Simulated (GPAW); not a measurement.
**TePb: what the settings do to the optical spectrum**

Settings are changed, step by step, from a base run on TePb.

Method: DFT, LDA, plane-wave PAW (GPAW data sets), scalar-relativistic, RPA, optical limit, in GPAW 26.7.0.

## 1. The structure

Symmetry: Fm-3m, No. 225, cubic system. Conventional cell: a = 6.462 Å, b = 6.462 Å, c = 6.462 Å, α = 90.00°, β = 90.00°, γ = 90.00°. Nearest to Pb lie 6 Te at 3.23 Å. Te has 6 Pb at 3.23 Å nearest. Farther neighbours and most contacts between anions are not listed.

## 2. Ground state

First the ground state: is it a metal or has it a gap?

This step: DFT, LDA, plane-wave PAW (GPAW data sets), scalar-relativistic, ground state (GPAW 26.7.0).

gs.py

```python
from ase import Atoms
from ase.dft.bandgap import bandgap
from gpaw import GPAW, PW, FermiDirac

atoms = Atoms(['Pb', 'Te'],
              cell=[[0.000000000000, 3.231000000000, 3.231000000000],
                    [3.231000000000, 0.000000000000, 3.231000000000],
                    [3.231000000000, 3.231000000000, 0.000000000000]],
              scaled_positions=[[0.000000000000, 0.000000000000, 0.000000000000],
                                [0.500000000000, 0.500000000000, 0.500000000000]],
              pbc=[True, True, True])
atoms.calc = GPAW(mode=PW(400), xc='LDA', kpts={'size': (6, 6, 6), 'gamma': True},
                  occupations=FermiDirac(0.05), maxiter=150, txt='gs.txt')
print('energy (eV)', atoms.get_potential_energy())
print('Fermi level (eV)', atoms.calc.get_fermi_level())
print('valence electrons', atoms.calc.get_number_of_electrons())
print('gap (eV)', bandgap(atoms.calc, output=None)[0])
print('direct gap (eV)', bandgap(atoms.calc, direct=True, output=None)[0])
atoms.calc.write('gs.gpw')
```

Run with:

```sh
$ OMP_NUM_THREADS=1 python gs.py
```

Numbers of over 12 decimals in the logs are rounded to 6 here.

The log of the run:

```text
__  _  _
 | _ |_)|_||  |
 |__||  | ||/\| - 26.7.0

Versions:
  Python: 3.12.14
  ASE:    3.29.0
  Numpy:  2.5.5
  Scipy:  1.18.1
  Libxc:  7.0.0

Input parameters:
  mode=PW(ecut=400.0),
  kpts=MonkhorstPack(size=(6, 6, 6), gamma=True),
  maxiter=150,
  occupations=Occupations(name='fermi-dirac', width=0.05, fixmagmom=False),
  xc=XC(name='LDA')

Diagonalizing LCAO Hamiltonian
Converting LCAO to pw mode

[...]
|          2 |       -11.265 |     2.000 |
|          3 |       -11.265 |     2.000 |
[...]
|         11 |         9.300 |     0.000 |
|         12 |         9.300 |     0.000 |

Gap: 0.617 eV
Transition (v -> c):
  (s=0, k=15, n=9, [0.50, 0.50, 0.50]) -> (s=0, k=15, n=10, [0.50, 0.50, 0.50])
No difference between direct/indirect transitions

--- standard output ---
energy (eV) -8.993924
Fermi level (eV) 5.644674
valence electrons 20.0
gap (eV) 0.616531
direct gap (eV) 0.616531
[key lines of the parts left out:]
Converged in 8 steps
Free energy:      -8.993954
dipole moment: (-27.419551, -27.419551, -27.419551)  # |e|*Ang
```

The job ended after 5.6 s (1 thread of Arm Neoverse V2, shared host; peak memory 0.14 GiB).

Numbers from this step:

```
energy                 : -8.994 eV
Fermi energy           : 5.645 eV
gap on the k-mesh      : 0.6165 eV
direct gap on the mesh : 0.6165 eV
electrons              : 20
```

There is a gap, 0.62 eV on this mesh (points off the mesh can give less), so no carriers' term is needed.

## 3. Bands for the response

At the fixed density, many empty bands are solved on the mesh of the response, since the spectrum sums over them.

This step: DFT, LDA, plane-wave PAW (GPAW data sets), scalar-relativistic, bands at fixed density (GPAW 26.7.0).

nscf.py

```python
from ase.dft.bandgap import bandgap
from gpaw import GPAW, FermiDirac

calc = GPAW('gs.gpw').fixed_density(kpts={'size': (16, 16, 16), 'gamma': True}, nbands=49, convergence={'bands': 43},
                                    occupations=FermiDirac(0.001), txt='nscf.txt')
print('gap (eV)', bandgap(calc, output=None)[0])
print('direct gap (eV)', bandgap(calc, direct=True, output=None)[0])
print('top band over the Fermi level (eV)', min(calc.get_eigenvalues(kpt=k)[42] for k in range(len(calc.get_ibz_k_points()))) - calc.get_fermi_level())
calc.write('full.gpw', mode='all')
```

Run with:

```sh
$ OMP_NUM_THREADS=1 python nscf.py
```

The log of the run:

```text
Diagonalizing LCAO Hamiltonian
Converting LCAO to pw mode
convergence criteria:
- Maximum integral of absolute [eigenst]ate change: 4e-08 eV^2 / valence electron
maximum number of iterations: 150

SCF iterations
|iter     |      energy | eigst |  dens |
|iter:   1||             | +3.63 |       |
|iter:   2||             | +2.33 |       |
|iter:   3||             | +1.44 |       |
[...]
|iter:  14||             | -6.78 |       |
|iter:  15||             | -7.32 |       |
|iter:  16||             | -7.78c|       |
SCF steps: 16
  __  _  _
 | _ |_)|_||  |
 |__||  | ||/\| - 26.7.0

Versions:
  Python: 3.12.14
  ASE:    3.29.0
  Numpy:  2.5.5
  Scipy:  1.18.1
  Libxc:  7.0.0

Input parameters:
  mode=PW(ecut=400.0),
  convergence={'bands': 43},
  gpts=array([24, 24, 24]),
  kpts=MonkhorstPack(size=(16, 16, 16), gamma=True),
  maxiter=150,
  nbands=49,
  occupations=Occupations(name='fermi-dirac', width=0.001, fixmagmom=False),
  parallel={},
  xc=XC(name='LDA')

--- standard output ---
gap (eV) 0.616531
direct gap (eV) 0.616531
top band over the Fermi level (eV) 27.947852
```

It took 3.9 min on 1 thread; peak memory 0.32 GiB.

## 4. Dielectric function, RPA

Local fields let the induced charge screen the field inside the cell, which as a rule lowers ε, most along directions where the density is uneven.

This step: DFT, LDA, plane-wave PAW (GPAW data sets), scalar-relativistic, RPA, optical limit (GPAW 26.7.0).

df.py

```python
from gpaw.response.df import DielectricFunction

df = DielectricFunction('full.gpw', frequencies={'type': 'nonlinear', 'domega0': 0.03, 'omega2': 8},
                        ecut=50,
                        eta=0.1,
                        nbands=43,
                        txt='df.txt')
for direction in ['x']:
    df.get_dielectric_function(xc='RPA', direction=direction, filename=f'df_{direction}.csv')
```

Run with:

```sh
$ OMP_NUM_THREADS=1 python df.py
```

The log of the run:

```text
Using integrator: PointIntegrator
NonLinearFrequencyDescriptor(from 0.000 to 49.084 eV, 463 points)
Nonperiodic BCs:  [False False False]
Using integrator: PointIntegrator
NonLinearFrequencyDescriptor(from 0.000 to 49.084 eV, 463 points)
Nonperiodic BCs:  [False False False]

Calculating chi0 body with:
    Ground state adapter containing:
    Number of spins: 1
    Number of kpoints: 4096
    Number of irreducible kpoints: 145
    Number of completely occupied states: 10
    Number of partially occupied states: 10

    Linear response parametrization:
    q_c: [0.0, 0.0, 0.0]
[...]
Calculating chi0 optical extensions with:
    Ground state adapter containing:
    Number of spins: 1
    Number of kpoints: 4096
    Number of irreducible kpoints: 145
    Number of completely occupied states: 10
    Number of partially occupied states: 10

    Linear response parametrization:
    Number of frequency points: 463
    Planewave cutoff: 50.0
    Number of bands: 43
    Number of planewaves: 59
    Broadening (eta): 0.1
Integrating chi0 head and wings.

Symmetries of q_c:
    Direct symmetries (Uq -> q): 48
    Indirect symmetries (TUq -> q): 0
In total 48 allowed symmetries.

145 groups of equivalent kpoints. 96.4599609375% reduction.

Integral kind: spectral function wings
```

Run time: 29 s. Hardware: 1 thread; peak memory 0.31 GiB.

This step gave:

| Property | Result |
| --- | --- |
| electronic dielectric constant ε∞, mean over x, y and z (by symmetry where fewer were run) | 30.09 |
| centre of weight of the strongest loss peak in the window | 14.23 eV |

Sum at mesh points, not converged in k; values under the direct gap are tails of Lorentzian lines. Table of Im ε, E ∥ x by photon energy; read off at these points:

photon energy (eV), Im ε, E ∥ x and a bar:
```
      0.0        0.0 
      1.0        7.4 ###
      1.8       75.9 ##############################
      2.0       57.6 #######################
      3.0       11.7 #####
      4.0        3.2 #
      5.0        1.8 #
      6.0        2.9 #
      7.0        3.6 #
      8.0        1.9 #
      9.0        1.4 #
     10.0        1.2 
     11.0        1.0 
     12.0        0.6 
     13.0        0.6 
     14.0        0.5 
     15.0        0.3 
     16.0        0.3 
     17.0        0.3 
     18.0        0.5 
     19.0        0.4 
     20.0        0.4 
     21.0        0.4 
     22.0        0.3 
     23.0        0.2 
     24.0        0.2
```

The Im ε, E ∥ x has its highest peak at 1.77 eV. 

## 5. Scissors of 0.5 eV

A scissors shift moves all empty bands up rigidly, as a cheap stand-in for the quasiparticle correction.

df.py, as its differences from that of step 4:

```diff
@@ -6,2 +6,3 @@
                         nbands=43,
+                        eshift=0.5,
                         txt='df.txt')
```

Run with:

```sh
$ OMP_NUM_THREADS=1 python df.py
```

The log of the run:

```text
Using integrator: PointIntegrator
NonLinearFrequencyDescriptor(from 0.000 to 49.084 eV, 463 points)
Nonperiodic BCs:  [False False False]
Using integrator: PointIntegrator
NonLinearFrequencyDescriptor(from 0.000 to 49.084 eV, 463 points)
Nonperiodic BCs:  [False False False]

Calculating chi0 body with:
    Ground state adapter containing:
    Number of spins: 1
    Number of kpoints: 4096
    Number of irreducible kpoints: 145
    Number of completely occupied states: 10
    Number of partially occupied states: 10

    Linear response parametrization:
    q_c: [0.0, 0.0, 0.0]
[...]
Calculating chi0 optical extensions with:
    Ground state adapter containing:
    Number of spins: 1
    Number of kpoints: 4096
    Number of irreducible kpoints: 145
    Number of completely occupied states: 10
    Number of partially occupied states: 10

    Linear response parametrization:
    Number of frequency points: 463
    Planewave cutoff: 50.0
    Number of bands: 43
    Number of planewaves: 59
    Broadening (eta): 0.1
Integrating chi0 head and wings.

Symmetries of q_c:
    Direct symmetries (Uq -> q): 48
    Indirect symmetries (TUq -> q): 0
In total 48 allowed symmetries.

145 groups of equivalent kpoints. 96.4599609375% reduction.

Integral kind: spectral function wings
```

Run time: 28 s. Hardware: 1 thread; peak memory 0.31 GiB.

This step gave:

* electronic dielectric constant ε∞, mean over x, y and z (by symmetry where fewer were run): 24.25
* centre of weight of the strongest loss peak in the window: 15.15 eV

The runs together. Table of Im ε by photon energy; read off at these points:

```tsv
photon energy (eV)	base run	scissors of 0.5 eV
0.0	0	0
1.0	7.38	1.45
1.8	75.9	18.6
2.0	57.6	40.7
2.3	38.7	76.3
3.0	11.7	28.6
4.0	3.19	6.82
5.0	1.79	2.42
6.0	2.90	2.26
7.0	3.64	3.42
8.0	1.93	2.92
9.0	1.38	1.63
10.0	1.24	1.20
11.0	1.03	1.13
12.0	0.639	0.795
13.0	0.561	0.677
14.0	0.470	0.495
15.0	0.298	0.334
16.0	0.346	0.299
17.0	0.328	0.339
18.0	0.517	0.382
19.0	0.431	0.497
20.0	0.404	0.397
21.0	0.373	0.421
22.0	0.327	0.332
23.0	0.238	0.279
24.0	0.220	0.223
```

ε∞ goes from 30.1 to 24.2 and the centre of weight of the strongest loss peak goes from 14.2 to 15.2 eV, at about the same cost with the bands' step included (this step alone took 28 s, against 29 s).

The Im ε (base run) has its highest peak at 1.77 eV. 

## 6. Fewer bands

Against step 4, at the same geometry, the band count changes.

How many empty bands does the window need?

df.py, as its differences from that of step 5:

```diff
@@ -5,4 +5,3 @@
                         eta=0.1,
-                        nbands=43,
-                        eshift=0.5,
+                        nbands=21,
                         txt='df.txt')
```

Run with:

```sh
$ OMP_NUM_THREADS=1 python df.py
```

The log of the run:

```text
Using integrator: PointIntegrator
NonLinearFrequencyDescriptor(from 0.000 to 35.512 eV, 418 points)
Nonperiodic BCs:  [False False False]
Using integrator: PointIntegrator
NonLinearFrequencyDescriptor(from 0.000 to 35.512 eV, 418 points)
Nonperiodic BCs:  [False False False]

Calculating chi0 body with:
    Ground state adapter containing:
    Number of spins: 1
    Number of kpoints: 4096
    Number of irreducible kpoints: 145
    Number of completely occupied states: 10
    Number of partially occupied states: 10

    Linear response parametrization:
    q_c: [0.0, 0.0, 0.0]
[...]
Calculating chi0 optical extensions with:
    Ground state adapter containing:
    Number of spins: 1
    Number of kpoints: 4096
    Number of irreducible kpoints: 145
    Number of completely occupied states: 10
    Number of partially occupied states: 10

    Linear response parametrization:
    Number of frequency points: 418
    Planewave cutoff: 50.0
    Number of bands: 21
    Number of planewaves: 59
    Broadening (eta): 0.1
Integrating chi0 head and wings.

Symmetries of q_c:
    Direct symmetries (Uq -> q): 48
    Indirect symmetries (TUq -> q): 0
In total 48 allowed symmetries.

145 groups of equivalent kpoints. 96.4599609375% reduction.

Integral kind: spectral function wings
```

Elapsed: 14 s, on 1 thread; peak memory 0.3 GiB.

Numbers from this step:

- electronic dielectric constant ε∞, mean over x, y and z (by symmetry where fewer were run): 29.98

The runs together. Im ε against photon energy; read off at these points:

```tsv
photon energy (eV)	base run	fewer bands
0.0	0	0
1.0	7.38	7.34
1.8	75.9	75.5
2.0	57.6	57.5
3.0	11.7	11.8
4.0	3.19	3.21
5.0	1.79	1.79
6.0	2.90	2.84
7.0	3.64	3.62
8.0	1.93	1.98
9.0	1.38	1.41
10.0	1.24	1.29
11.0	1.03	1.11
12.0	0.639	-
13.0	0.561	-
14.0	0.470	-
15.0	0.298	-
16.0	0.346	-
17.0	0.328	-
18.0	0.517	-
19.0	0.431	-
20.0	0.404	-
21.0	0.373	-
22.0	0.327	-
23.0	0.238	-
24.0	0.220	-
```

ε∞ goes from 30.1 to 30.0, at about the same cost with the bands' step included (this step alone took 14 s, against 29 s).

The Im ε (base run) has its highest peak at 1.77 eV. 

## 7. One more variant

In this try the input is made faulty on purpose, to show what that does.

df.py, as its differences from that of step 6:

```diff
@@ -5,3 +5,3 @@
                         eta=0.1,
-                        nbands=21,
+                        nbands=11,
                         txt='df.txt')
```

Run with:

```sh
$ OMP_NUM_THREADS=1 python df.py
```

The log of the run:

```text
Using integrator: PointIntegrator
NonLinearFrequencyDescriptor(from 0.000 to 20.694 eV, 334 points)
Nonperiodic BCs:  [False False False]
Using integrator: PointIntegrator
NonLinearFrequencyDescriptor(from 0.000 to 20.694 eV, 334 points)
Nonperiodic BCs:  [False False False]

Calculating chi0 body with:
    Ground state adapter containing:
    Number of spins: 1
    Number of kpoints: 4096
    Number of irreducible kpoints: 145
    Number of completely occupied states: 10
    Number of partially occupied states: 10

    Linear response parametrization:
    q_c: [0.0, 0.0, 0.0]
    Number of frequency points: 334
    Planewave cutoff: 50.0
    Number of bands: 11
    Number of planewaves: 59
    Broadening (eta): 0.1

Integrating chi0 body.

Symmetries of q_c:
    Direct symmetries (Uq -> q): 48
    Indirect symmetries (TUq -> q): 0
In total 48 allowed symmetries.

145 groups of equivalent kpoints. 96.4599609375% reduction.

Integral kind: spectral function

Calculating chi0 optical extensions with:
    Ground state adapter containing:
    Number of spins: 1
    Number of kpoints: 4096
    Number of irreducible kpoints: 145
    Number of completely occupied states: 10
    Number of partially occupied states: 10

    Linear response parametrization:
    Number of frequency points: 334
    Planewave cutoff: 50.0
    Number of bands: 11
    Number of planewaves: 59
    Broadening (eta): 0.1
Integrating chi0 head and wings.

Symmetries of q_c:
    Direct symmetries (Uq -> q): 48
    Indirect symmetries (TUq -> q): 0
In total 48 allowed symmetries.

145 groups of equivalent kpoints. 96.4599609375% reduction.

Integral kind: spectral function wings
```

The job ended after 7.1 s (1 thread; peak memory 0.28 GiB).

The run finished. A setting was moved off its sound value on purpose, so it serves as a test and not as the result.

The fault put into the input: too few bands in the response.

The cure is to go back to the base run's input.

ε∞ goes from 30.1 to 23.4 and the centre of weight of the strongest loss peak goes from 14.2 to 11.1 eV, at about the same cost with the bands' step included (this step alone took 7.1 s, against 29 s).

The runs together. Im ε against photon energy; read off at these points:

```tsv
photon energy (eV)	sound run	this run
0.00	0	0
0.50	1.21	0.994
1.00	7.38	6.26
1.50	40.4	30.6
1.77	75.9	65.1
1.84	75.1	67.1
2.00	57.6	53.0
2.50	28.5	22.6
3.00	11.7	6.95
3.50	6.74	4.09
4.00	3.19	1.51
4.50	2.38	1.03
5.00	1.79	0.701
5.50	2.23	0.547
6.00	2.90	1.58
6.50	3.39	0.838
7.00	3.64	0.160
7.50	2.89	0.0876
8.00	1.93	0.0771
8.50	1.62	0.154
9.00	1.38	0.223
9.50	1.19	0.312
10.00	1.24	0.384
10.50	1.11	0.294
11.00	1.03	0.202
11.50	0.781	0.101
12.00	0.639	0.0590
12.50	0.667	0.0780
13.00	0.561	0.0753
13.50	0.490	0.0434
14.00	0.470	0.0485
14.50	0.328	0.0294
15.00	0.298	0.0123
15.50	0.294	0.00999
16.00	0.346	0.00915
16.50	0.333	0.00967
17.00	0.328	0.0143
17.50	0.372	0.0547
18.00	0.517	0.223
18.50	0.494	0.260
19.00	0.431	0.186
19.50	0.393	0.139
20.00	0.404	0.0900
20.50	0.417	0.0279
21.00	0.373	-
21.50	0.327	-
22.00	0.327	-
22.50	0.276	-
23.00	0.238	-
23.50	0.221	-
24.00	0.220	-
24.50	0.237	-
```

(Part 1 of 2 ends here.)

[Machine, clock and banner lines and Python warnings are left out of the logs.]

[Logs are printed without paths, hosts, clocks, repeated set-up lines and the standing remarks that a program may print on its own settings, such as how far it seeks lower states.]

[Hosts, paths, dates, database ids (printed as entryN), source tags and the programs' standing remarks are cut or masked in the printed files.]
